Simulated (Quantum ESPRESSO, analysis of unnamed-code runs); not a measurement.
Records of electronic-structure calculations.

**Al2O3 (R-3c):V_O, the line between charges +2/+1 (Quantum ESPRESSO)**

The cell holds 79 atoms: 32 Al and 47 O. Cell: a = 10.377 Å, b = 10.377 Å, c = 10.377 Å, α = 55.3°, β = 55.3°, γ = 55.3°. It derives from Al2O3. Nearest the centre at fractional (0.625, 0.278, 0.472): Al41 at 2.00 Å, Al2 at 2.00 Å, Al52 at 2.10 Å, Al53 at 2.10 Å, O79 at 2.49 Å, O16 at 2.50 Å, O57 at 2.62 Å, O18 at 2.63 Å. The cell carries charge +1.

```
method                             : Quantum ESPRESSO plane-wave DFT, PBE, GBRV 1.5 PBE potentials; relaxation of all atoms of a defect supercell at fixed charge in a uniform background (and 2 further levels or steps)
program                            : Quantum ESPRESSO 7.5 and analysis of the unnamed code runs 0.2.0
settings of one run                : cutoff 612.256 eV, 197 bands, potential files Al: al_pbe_v1.uspp.F.UPF, O: o_pbe_v1.2.uspp.F.UPF, valence Al: 3.0, O: 6.0 e, potential kinds Al: us, O: us
cost                               : 10 runs, 17 min in all on 8 MPI ranks of Arm Neoverse V1, shared host (the runs of this entry)
notes                              : The cell carries charge +1 in a uniform background. The program’s warnings: negative rho. These are differences at fixed charge from uncorrected cell energies; ions beyond the cell can’t answer, so in an ionic host they are too small. No level is placed here, since that needs the host’s edges and a correction. Limits: one start from small random displacements, which can miss a deeper distorted minimum; one cell of 79 atoms at the zone centre, images 9.6 Å apart; that one point can miss the host’s band edges, so a level near an edge may be bound by the sampling alone; PBE makes the gap too small and tends to spread out bound carriers.
ΔQ                                 : 1.79 amu½ Å
relaxation energy of charge plus 2 : 0.92 eV
relaxation energy of charge plus 1 : 0.87 eV
Huang–Rhys factor of charge plus 1 : 18.5
```

The change of charge moves the atoms by ΔQ = 1.79 amu½ Å, and the cell's lattice takes up 0.92 eV (charge +2) and 0.87 eV (charge +1). From the minimum of charge +1 to that of charge +2 the largest moves are about 0.18 Å, by 2 Al atoms, 2.0 Å from the defect's centre.

[Logs are printed without paths, hosts, clocks, repeated set-up lines and the standing remarks that a program may print on its own settings, such as how far it seeks lower states.]

[Hosts, paths, dates, database ids (printed as entryN), source tags and the programs' standing remarks are cut or masked in the printed files.]
